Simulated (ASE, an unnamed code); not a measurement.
## NaC3O3 (Fddd) (112 atoms): geometry optimisation

How does NaC3O3 (Fddd) (112 atoms) relax, and what do bonds, charges and levels look like afterwards?

Program: the unnamed code. Level of theory: Kohn-Sham DFT, r2SCAN, PAW (set soft_2), plane waves. Results are calculated unless marked as measured.

**1. Set-up**

The cell holds 112 atoms: 16 Na, 48 C and 48 O. Cell: a = 7.925 Å, b = 11.483 Å, c = 14.321 Å, α = 90.0°, β = 90.0°, γ = 90.0°. It derives from NaC3O3 (Fddd), repeated 1×1×1. NaC3O3, space group Fddd, structure from the Crystallography Open Database, 1 x 1 x 1 conventional cells; every coordinate displaced by a Gaussian of 0.06 Å.

**2. Single point at the start**

A single point comes first, to see the forces before anything moves.

Input file input.yaml:

```yaml
crystal:
  lattice:
    - [7.9248, 0.0, 0.0]
    - [0.0, 11.4835, 0.0]
    - [0.0, 0.0, 14.3208]
  atoms:
    - { symbol: Na, position: [0.74508, 0.89717, 0.24652] }
    - { symbol: Na, position: [0.25329, 0.09813, 0.25105] }
    - { symbol: Na, position: [0.24923, 0.89861, 0.75306] }
    - { symbol: Na, position: [0.74521, 0.10064, 0.75611] }
    - { symbol: Na, position: [0.49823, 0.35393, 0.99715] }
    - { symbol: Na, position: [0.00415, 0.14155, 0.99176] }
    - { symbol: Na, position: [0.00602, 0.35518, 0.49875] }
    - { symbol: Na, position: [0.50267, 0.14865, 0.5065] }
    - { symbol: Na, position: [0.75166, 0.39699, 0.74776] }
    - { symbol: Na, position: [0.25297, 0.6001, 0.7472] }
    - { symbol: Na, position: [0.25154, 0.39467, 0.24392] }
    - { symbol: Na, position: [0.7488, 0.59517, 0.25096] }
    - { symbol: Na, position: [0.50277, 0.83288, 0.48993] }
    - { symbol: Na, position: [0.01255, 0.64782, 0.50054] }
    - { symbol: Na, position: [0.99758, 0.84625, 0.9969] }
    - { symbol: Na, position: [0.49771, 0.64663, 0.99209] }
    - { symbol: C, position: [0.75287, 0.25864, 0.14625] }
    - { symbol: C, position: [0.24499, 0.74269, 0.14418] }
    - { symbol: C, position: [0.24209, 0.24068, 0.84593] }
    - { symbol: C, position: [0.7597, 0.75093, 0.85995] }
    - { symbol: C, position: [0.49402, 0.99827, 0.10414] }
    - { symbol: C, position: [0.00477, 0.50169, 0.10949] }
    - { symbol: C, position: [0.99707, 0.99285, 0.40135] }
    - { symbol: C, position: [0.5028, 0.49745, 0.39649] }
    - { symbol: C, position: [0.75025, 0.74518, 0.64678] }
    - { symbol: C, position: [0.26074, 0.24933, 0.63842] }
    - { symbol: C, position: [0.25138, 0.75785, 0.35532] }
    - { symbol: C, position: [0.74404, 0.24719, 0.35132] }
    - { symbol: C, position: [0.50828, 0.50546, 0.59791] }
    - { symbol: C, position: [0.99278, 0.00592, 0.59504] }
    - { symbol: C, position: [0.99743, 0.49658, 0.89632] }
    - { symbol: C, position: [0.49774, 0.99624, 0.89281] }
    - { symbol: C, position: [0.92346, 0.24409, 0.20101] }
    - { symbol: C, position: [0.08529, 0.75912, 0.20207] }
    - { symbol: C, position: [0.11029, 0.24241, 0.79991] }
    - { symbol: C, position: [0.90361, 0.74205, 0.81074] }
    - { symbol: C, position: [0.34197, 0.01113, 0.0457] }
    - { symbol: C, position: [0.17449, 0.4978, 0.04517] }
    - { symbol: C, position: [0.16821, 0.0043, 0.45873] }
    - { symbol: C, position: [0.34469, 0.49043, 0.45275] }
    - { symbol: C, position: [0.91018, 0.74469, 0.69384] }
    - { symbol: C, position: [0.09652, 0.25311, 0.6919] }
    - { symbol: C, position: [0.08645, 0.74757, 0.2998] }
    - { symbol: C, position: [0.91068, 0.26526, 0.30226] }
    - { symbol: C, position: [0.35519, 0.51676, 0.55589] }
    - { symbol: C, position: [0.1612, 0.99556, 0.53851] }
    - { symbol: C, position: [0.16247, 0.50567, 0.94407] }
    - { symbol: C, position: [0.33379, 0.9847, 0.94508] }
    - { symbol: C, position: [0.40526, 0.24503, 0.69325] }
    - { symbol: C, position: [0.5914, 0.7482, 0.70171] }
    - { symbol: C, position: [0.57697, 0.24324, 0.29385] }
    - { symbol: C, position: [0.41245, 0.75544, 0.3044] }
    - { symbol: C, position: [0.84482, 0.01046, 0.55155] }
    - { symbol: C, position: [0.65815, 0.48669, 0.55403] }
    - { symbol: C, position: [0.65241, 0.00374, 0.95173] }
    - { symbol: C, position: [0.84232, 0.50622, 0.94585] }
    - { symbol: C, position: [0.41322, 0.73386, 0.19704] }
    - { symbol: C, position: [0.5854, 0.25029, 0.20102] }
    - { symbol: C, position: [0.5965, 0.75437, 0.80327] }
    - { symbol: C, position: [0.4091, 0.25128, 0.79669] }
    - { symbol: C, position: [0.84013, 0.50671, 0.04471] }
    - { symbol: C, position: [0.67218, 0.98669, 0.05075] }
    - { symbol: C, position: [0.66489, 0.50646, 0.45035] }
    - { symbol: C, position: [0.83467, 0.99784, 0.45118] }
    - { symbol: O, position: [0.74719, 0.24942, 0.43937] }
    - { symbol: O, position: [0.25567, 0.75469, 0.44559] }
    - { symbol: O, position: [0.25175, 0.24467, 0.5601] }
    - { symbol: O, position: [0.74928, 0.75658, 0.56501] }
    - { symbol: O, position: [0.50259, 0.99301, 0.8017] }
    - { symbol: O, position: [0.99325, 0.49243, 0.81478] }
    - { symbol: O, position: [0.00949, 0.99778, 0.69066] }
    - { symbol: O, position: [0.50352, 0.49239, 0.68827] }
    - { symbol: O, position: [0.75956, 0.74793, 0.9402] }
    - { symbol: O, position: [0.24825, 0.24726, 0.94594] }
    - { symbol: O, position: [0.25205, 0.75167, 0.06469] }
    - { symbol: O, position: [0.75504, 0.25214, 0.05935] }
    - { symbol: O, position: [0.52003, 0.5014, 0.31177] }
    - { symbol: O, position: [0.0025, 0.99093, 0.31441] }
    [... 28 atom lines left out ...]
    - { symbol: O, position: [0.54364, 0.22329, 0.6586] }
    - { symbol: O, position: [0.45864, 0.77389, 0.65387] }
    - { symbol: O, position: [0.80277, 0.02786, 0.90625] }
    - { symbol: O, position: [0.70534, 0.48093, 0.90912] }
    - { symbol: O, position: [0.70581, 0.02483, 0.59711] }
    - { symbol: O, position: [0.79436, 0.48868, 0.59244] }
kpoints:
  mp_grid: { grid: [2, 1, 1] }
hamiltonian:
  xc: r2scan
scf:
  occupations: { method: fermi_dirac, width: 0.05 }
output:
  forces: true
  stress: true
  populations: intrinsic
  dos:
    method: { smearing: { sigma: 0.15 } }
    de: 0.1
    projected: { site_lists: { C: [C], Na: [Na], O: [O] } }
  eigenvalues: true
```

The run is started by

```sh
> dft run input.yaml --threads 8 --pin off --max-ram 15872MiB --backend cpu --events-out ev --progress --plain --runs-dir out
```

Numbers of over 12 decimals in the logs are rounded to 6 here.

Log:

```text
Engine: dft, aarch64-unknown-linux-gnu
Pseudopotentials: kind: paw
Pseudopotential: Na, paw, valence charge 9, recommended cutoff 500 eV (meta_gga), Na.paw
Pseudopotential: C, paw, valence charge 4, recommended cutoff 500 eV (meta_gga), C.paw
Pseudopotential: O, paw, valence charge 6, recommended cutoff 500 eV (meta_gga), O.paw
Functional definition: r2SCAN
  parameter k0 = 0.174
  parameter k1 = 0.065
  parameter a1 = 4.9479
  exchange = r2scan_x(k0 = k0, k1 = k1, a1 = a1)
  correlation = r2scan_c
Crystal: 112 atoms, lattice volume = 1303.256 Å³
Basis set: ecut = 500 eV, 33133 PW (Γ), exchange–correlation on 240×360×432 points (64 copies of the dense FFT grid, shifted against one another)
Bands: 424, of which v1, the nominal top of the filled ones, is band 312 counted from 1 (311 counted from 0)
Symmetry: 1 space group operations
Space group: P1 (ITA 1), of the structure as read, at distance tolerance 1.1e-4 Å
k-points: 2
Non-local potential: Na, projectors of the file, l = 0: 3, l = 1: 2, l = 2: 1
Non-local potential: C, projectors of the file, l = 0: 2, l = 1: 2, l = 2: 1
Non-local potential: O, projectors of the file, l = 0: 2, l = 1: 2, l = 2: 1
PAW form: soft (Blöchl's): semilocal exchange-correlation on the pseudo side does not see the compensation charge
PAW frozen core: Na, regenerated for the run's functional (the file was generated under x = pbe(κ = 0.804, μ = 0.219515), c = pbe(β = 0.066725))
PAW frozen core: C, regenerated for the run's functional (the file was generated under x = pbe(κ = 0.804, μ = 0.219515), c = pbe(β = 0.066725))
PAW frozen core: O, regenerated for the run's functional (the file was generated under x = pbe(κ = 0.804, μ = 0.219515), c = pbe(β = 0.066725))
PAW one-centre angular grid: Na, 302 points (default); XC on 339 of its mesh's 2595 points in the sphere
PAW one-centre angular grid: C, 302 points (default); XC on 239 of its mesh's 2573 points in the sphere
PAW one-centre angular grid: O, 302 points (default); XC on 160 Gauss nodes
Initial density: superposition of atomic densities (neutral atoms: chi_scale 0, normalization atom), corrected by the library's trained network
Initial wavefunctions: pseudopotential atomic-orbital guess
Functional: x = r2scan, c = r2scan; τ floored in thin density (d = 2e-4 eV/Å³)
SCF iter   1: F=—  HF=-63151.714112 eV  |F-HF|=—  |Δ(HF+E_count)|=         —  Δρ=1.66e-2  dr2=4.61e0  dr2_τ=1.56e1  ethr=1.77e-3  ⟨swp⟩=6.0  Hψ=3634  notcnv=0  defer=34
preconditioner: auto → Resta (q_TF=auto, 2.413 Å⁻¹)  ε∞=2.7  [insulator: Δε(μ)=0.860 eV  Ē_g=19.175 eV  σ=0.050 eV  W_gap=1.00  n_scr=308 (ndim 8)  ℏωp=25.0 eV  f_vac=0.130  D(μ)=0.01/eV (n_scr^D=0)  ε∞_Penn≈2.7]
SCF iter   2: F=—  HF=-63152.459643 eV  |F-HF|=—  |Δ(HF+E_count)|=   7.46e-1  Δρ=9.84e-3  dr2=9.61e-1  dr2_τ=2.22e-1  ethr=7.38e-4  ⟨swp⟩=2.0  Hψ=1452  notcnv=0  defer=184
SCF iter   3: F=—  HF=-63152.378791 eV  |F-HF|=—  |Δ(HF+E_count)|=   8.09e-2  Δρ=6.00e-3  dr2=6.22e-1  dr2_τ=4.61e-2  ethr=1.54e-4  ⟨swp⟩=2.0  Hψ=1124  notcnv=0  defer=184
SCF iter   4: F=—  HF=-63152.319967 eV  |F-HF|=—  |Δ(HF+E_count)|=   5.88e-2  Δρ=2.88e-3  dr2=1.25e-1  dr2_τ=1.26e-2  ethr=9.96e-5  ⟨swp⟩=2.0  Hψ=1409  notcnv=0  defer=184
SCF iter   5: F=—  HF=-63152.306564 eV  |F-HF|=—  |Δ(HF+E_count)|=   1.34e-2  Δρ=1.23e-3  dr2=1.94e-2  dr2_τ=1.41e-3  ethr=2.00e-5  ⟨swp⟩=2.0  Hψ=844  notcnv=0  defer=184
SCF iter   6: F=—  HF=-63152.305374 eV  |F-HF|=—  |Δ(HF+E_count)|=   1.19e-3  Δρ=5.40e-4  dr2=5.31e-3  dr2_τ=3.72e-4  ethr=3.11e-6  ⟨swp⟩=2.0  Hψ=1066  notcnv=0  defer=184
SCF iter   7: F=—  HF=-63152.305665 eV  |F-HF|=—  |Δ(HF+E_count)|=   2.91e-4  Δρ=2.88e-4  dr2=1.49e-3  dr2_τ=1.34e-4  ethr=8.52e-7  ⟨swp⟩=2.0  Hψ=871  notcnv=0  defer=184
SCF iter   8: F=—  HF=-63152.305713 eV  |F-HF|=—  |Δ(HF+E_count)|=   4.82e-5  Δρ=1.20e-4  dr2=1.96e-4  dr2_τ=1.85e-5  ethr=2.39e-7  ⟨swp⟩=2.0  Hψ=1067  notcnv=0  defer=184
SCF iter   9: F=—  HF=-63152.305783 eV  |F-HF|=—  |Δ(HF+E_count)|=   6.99e-5  Δρ=7.75e-5  dr2=8.50e-5  dr2_τ=7.97e-6  ethr=3.14e-8  ⟨swp⟩=2.0  Hψ=1072  notcnv=0  defer=184
SCF iter  10: F=—  HF=-63152.307292 eV  |F-HF|=—  |Δ(HF+E_count)|=   1.51e-3  Δρ=4.04e-5  dr2=1.97e-5  dr2_τ=1.76e-6  ethr=1.36e-8  ⟨swp⟩=2.0  Hψ=977  notcnv=0  defer=184
SCF iter  11: F=—  HF=-63152.307297 eV  |F-HF|=—  |Δ(HF+E_count)|=   5.32e-6  Δρ=1.94e-5  dr2=5.13e-6  dr2_τ=5.14e-7  ethr=3.15e-9  ⟨swp⟩=2.0  Hψ=1070  notcnv=0  defer=184
SCF iter  12: F=—  HF=-63152.307298 eV  |F-HF|=—  |Δ(HF+E_count)|=   6.51e-7  Δρ=8.02e-6  dr2=1.02e-6  dr2_τ=1.00e-7  ethr=8.22e-10  ⟨swp⟩=2.0  Hψ=1075  notcnv=0  defer=184
SCF iter  13: F=—  HF=-63152.307298 eV  |F-HF|=—  |Δ(HF+E_count)|=   1.79e-7  Δρ=6.11e-6  dr2=7.72e-7  dr2_τ=5.65e-8  ethr=1.64e-10  ⟨swp⟩=2.0  Hψ=1067  notcnv=0  defer=184
SCF iter  14: F=-63152.307298 eV  HF=-63152.307298 eV  |F-HF|=6.52e-9  |Δ(HF+E_count)|=  5.09e-10  Δρ=2.60e-6  dr2=7.48e-8  dr2_τ=8.21e-9  ethr=1.60e-11  ⟨swp⟩=12.0  Hψ=4611  notcnv=0
SCF 1 converged in 14 iterations: F = -63152.307298 eV  dr2 = 7.48e-8
  greatest PAW one-centre occupation: 1.000 electrons in one spin orbital (limit 2), on the Na atom at site 12 (counted from 0), in its partial waves of l = 0
SCF converged after 14 iterations
Free energy (F): -63152.307298 eV
Harris-Foulkes:  -63152.307298 eV  (|F-HF|=6.52e-9)
Internal energy: -63152.300454 eV  (E = F + TS)
E sigma→0 (E₀):  -63152.303876 eV
Entropy (-TS):   -0.006844 eV (-0.061 meV/atom)
Fermi energy:    3.555083 eV
--- Per-component energies (eV) ---
  E_band       = -6445.242831
  E_kinetic    = 14709.301012
  E_local      = -49593.995374  (includes V_loc(G=0)·N_el)
  E_nonlocal   = 5470.919667
  E_hartree    = 17181.713248
  E_xc         = -6317.756207
  E_vxc        = -9050.244856  (∫ρ·V_xc dr)
  E_paw        = -16813.473765  (= ΣΔE_a)
  E_vpaw       = -2953.637279  (= ΣTr[D̂ρ^β])
  E_aug_tail   = 0.049644  (compensation charges beyond the density's cutoff)
  E_vtau       = 608.931106  (kinetic-family band-sum trace: ∫τ·v_τ [+ j·A + Jᵃ·Aᵃ] dr)
  E_ewald      = -27785.916101
  E_core_change = -3.142580  (= ΣΔE_core)
  E_smearing   = -0.006844  (= −TS)
  E_closure    = -0.000000  (closes the sum)
  Σ components = -63152.307298   (vs F -63152.307298, Δ=0.00e0)
--- Forces (eV/Å), atoms counted from 1 ---
  atom   1  Na     0.09320972    -0.07947054     0.33951524
  atom   2  Na    -0.08178297    -0.10895015     0.10091836
  atom   3  Na    -0.10441190    -0.10024960    -0.41133784
  atom   4  Na     0.41744692     0.08879637    -0.21743953
  atom   5  Na    -0.07200176    -0.15656095    -0.08719940
  atom   6  Na    -0.00978104     0.23723175    -0.10178171
  atom   7  Na    -0.13733480    -0.03367275     0.03025814
  atom   8  Na     0.19772026    -0.36567865    -0.27982111
  atom   9  Na     0.11505782    -0.12353361     0.28143599
  atom  10  Na     0.00947863     0.04869335     0.05079333
  atom  11  Na     0.16016117     0.03897270     0.23183389
  atom  12  Na     0.14062722     0.29067322     0.01149531
  atom  13  Na     0.21811957     0.45926810     0.62330446
  atom  14  Na     0.01028267     0.01120553    -0.02241250
[...]
atom 111  O      1.26912763    -0.39916124    -0.96347622
  atom 112  O      1.96919093    -0.90244466     1.79066650
  max |Σ_I F_I| component: 3.63e-4 eV/Å
--- Stress (GPa, compression-positive) ---
        3.710657      -0.778661       0.712153
       -0.778661      -0.789190      -0.181969
        0.712153      -0.181969       9.154207
  P = ⅓ Tr σ = 4.0252 GPa (40.252 kbar)
--- Band table (eV) ---
  k-point 0: bands = ["-49.6458", "-49.4143", "-49.3064", "-49.2997", [... 408 levels ...], "14.1439", "14.1736", "14.2333", "14.2592", "14.3078", "14.3752", "14.3912", "14.4678", "14.5372", "14.5680", "14.5925", "14.6389"]
  k-point 1: bands = ["-49.6458", "-49.4143", "-49.3064", "-49.2997", [... 408 levels ...], "14.1453", "14.1647", "14.2077", "14.2270", "14.2724", "14.3274", "14.3403", "14.3962", "14.4181", "14.4727", "14.5024", "14.5325"]
--- intrinsic populations: 112 sites ---
  site symbol       q [e]
     0     Na      8.2241
     1     Na      8.2267
     2     Na      8.2223
[...]
111      O      6.4647
  spilling = -0.000000 (of n_electrons = 624.000000)
```

Wall time 58 s (8 threads of Arm Neoverse V2, shared host); peak memory 7.8 GiB; 7.4 min of CPU time.

Read from the output:

* free energy: -63152.3073 eV
* free energy per atom: -563.8599 eV/atom
* SCF cycles: 14
* pressure: 4.025 GPa
* r.m.s. force component: 4.138 eV/Å
* longest force: 27.77 eV/Å
* Fermi energy: 3.555 eV
* gap (highest filled to lowest empty level): 0.4956 eV

The r.m.s. force component of 4.1 eV/Å and the pressure of 4.0 GPa set the starting point.

Length of the force by element:

```tsv
element	coordination	atoms	mean length of the force (eV/Å)	spread	least	most
C	all	48	6.99	5.73	1.23	27.8
Na	all	16	0.306	0.185	0.0271	0.804
O	all	48	4.88	3.77	0.746	17.9
```

**3. Relaxation**

With the cell held, the atoms are moved downhill towards a nearby minimum.

input.yaml, the sections that differ from step 2:

```yaml
output:
  forces: true
relax:
  f_tol: 0.05
  max_steps: 84
# crystal, kpoints, hamiltonian, scf: as in step 2
```

Log:

```text
[...]
Crystal: 112 atoms, lattice volume = 1303.256 Å³
Basis set: ecut = 500 eV, 33133 PW (Γ), exchange–correlation on 240×360×432 points (64 copies of the dense FFT grid, shifted against one another)
Bands: 424, of which v1, the nominal top of the filled ones, is band 312 counted from 1 (311 counted from 0)
Symmetry: 1 space group operations
[...]
k-points: 2
[...]
SCF iter   1: F=—  HF=-63151.714114 eV  |F-HF|=—  |Δ(HF+E_count)|=         —  Δρ=1.66e-2  dr2=4.61e0  dr2_τ=1.56e1  ethr=1.77e-3  ⟨swp⟩=6.0  Hψ=3634  notcnv=0  defer=34
[...]
SCF iter   3: F=—  HF=-63152.378822 eV  |F-HF|=—  |Δ(HF+E_count)|=   8.08e-2  Δρ=6.00e-3  dr2=6.21e-1  dr2_τ=4.62e-2  ethr=1.54e-4  ⟨swp⟩=2.0  Hψ=1124  notcnv=0  defer=58
automatic band count: iteration 3 solves 361 bands in place of 424: the levels show a gap, and the empty bands left out lie too high to hold charge; the band table lists the bands solved (type scf.n_extra_bands for more)
SCF iter   4: F=—  HF=-63152.319973 eV  |F-HF|=—  |Δ(HF+E_count)|=   5.88e-2  Δρ=2.88e-3  dr2=1.24e-1  dr2_τ=1.26e-2  ethr=9.96e-5  ⟨swp⟩=2.0  Hψ=1265  notcnv=0  defer=58
[...]
SCF iter  10: F=-63152.307289 eV  HF=-63152.307292 eV  |F-HF|=3.47e-6  |Δ(HF+E_count)|=   1.18e-5  Δρ=4.04e-5  dr2=1.96e-5  dr2_τ=1.80e-6  ethr=1.00e-8  ⟨swp⟩=4.0  Hψ=1964  notcnv=0
SCF 1 converged in 10 iterations: F = -63152.307289 eV  dr2 = 1.96e-5
[...]
relax step   1: F+E_penalty+E_count = -63152.30728881 eV  Δ(F+E_penalty+E_count) = +0.000e0 eV  max|allowed force component| = 2.760e1 eV/Å  Δτ_max = 0.0000 Å  (10 SCF iters, dr2 threshold 6.25e-5 eV, accepted)
[...]
relax step   2: F+E_penalty+E_count = -63171.01148380 eV  Δ(F+E_penalty+E_count) = -1.870e1 eV  max|allowed force component| = 7.296e0 eV/Å  Δτ_max = 0.1980 Å  (9 SCF iters, dr2 threshold 1.00e-4 eV, accepted)
[...]
relax step   3: F+E_penalty+E_count = -63175.12465617 eV  Δ(F+E_penalty+E_count) = -4.113e0 eV  max|allowed force component| = 2.746e-1 eV/Å  Δτ_max = 0.1712 Å  (8 SCF iters, dr2 threshold 1.00e-4 eV, accepted)
[...]
relax step   4: F+E_penalty+E_count = -63175.21077211 eV  Δ(F+E_penalty+E_count) = -8.612e-2 eV  max|allowed force component| = 2.825e-2 eV/Å  Δτ_max = 0.0967 Å  (9 SCF iters, dr2 threshold 4.71e-6 eV, accepted)
[...]
relax step   5: F+E_penalty+E_count = -63175.21077395 eV  Δ(F+E_penalty+E_count) = -1.842e-6 eV  max|allowed force component| = 2.830e-2 eV/Å  Δτ_max = 0.0000 Å  (5 SCF iters, accepted)
[...]
SCF iter   2: F=-63175.210774 eV  HF=-63175.210774 eV  |F-HF|=1.67e-8  |Δ(HF+E_count)|=   1.89e-9  Δρ=9.35e-7  dr2=2.11e-8  dr2_τ=1.33e-9  ethr=3.27e-12  ⟨swp⟩=3.0  Hψ=1849  notcnv=0
SCF 6 converged in 2 iterations: F = -63175.210774 eV  dr2 = 2.11e-8
SCF converged after 2 iterations
Free energy (F): -63175.210774 eV
[...]
Internal energy: -63175.210732 eV  (E = F + TS)
E sigma→0 (E₀):  -63175.210753 eV
Entropy (-TS):   -0.000042 eV (-0.000 meV/atom)
Fermi energy:    3.647221 eV
[...]
--- Forces (eV/Å), atoms counted from 1 ---
  atom   1  Na     0.01033885     0.00039490    -0.02428031
  atom   2  Na     0.00925101    -0.00257329     0.01436242
  atom   3  Na     0.00029509    -0.00021002    -0.01849473
  atom   4  Na     0.00155258     0.00450544     0.01370384
  atom   5  Na    -0.01189215     0.00579390     0.00152050
  atom   6  Na     0.00529160    -0.00871108     0.00714879
  atom   7  Na    -0.00996589    -0.00738886     0.00284611
  atom   8  Na     0.00931627    -0.00545762     0.00093087
  atom   9  Na    -0.00980900    -0.00433742     0.01892236
  atom  10  Na    -0.00750353     0.00724097     0.00001108
  atom  11  Na    -0.01502607    -0.00040945     0.00395479
  atom  12  Na    -0.00231416     0.00509709    -0.01901543
  atom  13  Na     0.01990072     0.01530197    -0.00976677
  atom  14  Na    -0.00496475     0.00327308     0.00204505
[...]
atom 111  O     -0.00169990     0.00352937     0.00255707
  atom 112  O     -0.02375794    -0.01157061    -0.00995114
  max |Σ_I F_I| component: 2.02e-4 eV/Å
--- Relaxed structure (5 steps of the walk, 5 accepted, 0 SCFs on fresh bases) ---
  F+E_penalty+E_count = -63175.21077395 eV   max|allowed force component| = 2.830e-2 eV/Å
  atoms:
    - { symbol: Na, position: [0.745345, 0.896775, 0.251597] }
    - { symbol: Na, position: [0.245737, 0.103186, 0.249628] }
    - { symbol: Na, position: [0.247429, 0.894910, 0.751298] }
    - { symbol: Na, position: [0.747400, 0.101066, 0.749903] }
[...]
- { symbol: O, position: [0.802796, 0.482836, 0.591814] }
```

The job ended after 2.2 min (8 threads; peak memory 7.8 GiB; 17 min of CPU time).

Step by step:

```tsv
step	energy less that of the first step (eV)	largest force component (eV/Å)
1	0.0000	27.5967
2	-18.7042	7.2957
3	-22.8174	0.2746
4	-22.9035	0.0283
5	-22.9035	0.0283
```

The atoms that moved most (Å):

```tsv
atom	dx	dy	dz	length
Na13	-0.029	0.198	0.209	0.290
C36	0.057	0.171	-0.086	0.200
C46	-0.036	-0.069	0.182	0.198
C56	0.024	-0.168	0.028	0.172
Na16	0.034	0.000	0.169	0.172
C39	-0.095	0.027	-0.138	0.170
O100	-0.006	0.072	-0.153	0.169
O84	0.141	-0.004	-0.093	0.168
```

The relaxation changed the energy by -204 meV/atom, and atoms moved by 0.11 Å r.m.s., 0.29 Å at most.

(Part 1 of 3 ends here.)

[Logs are printed without paths, hosts, clocks, repeated set-up lines and the standing remarks that a program may print on its own settings, such as how far it seeks lower states.]

[Hosts, paths, dates, database ids (printed as entryN), source tags and the programs' standing remarks are cut or masked in the printed files.]
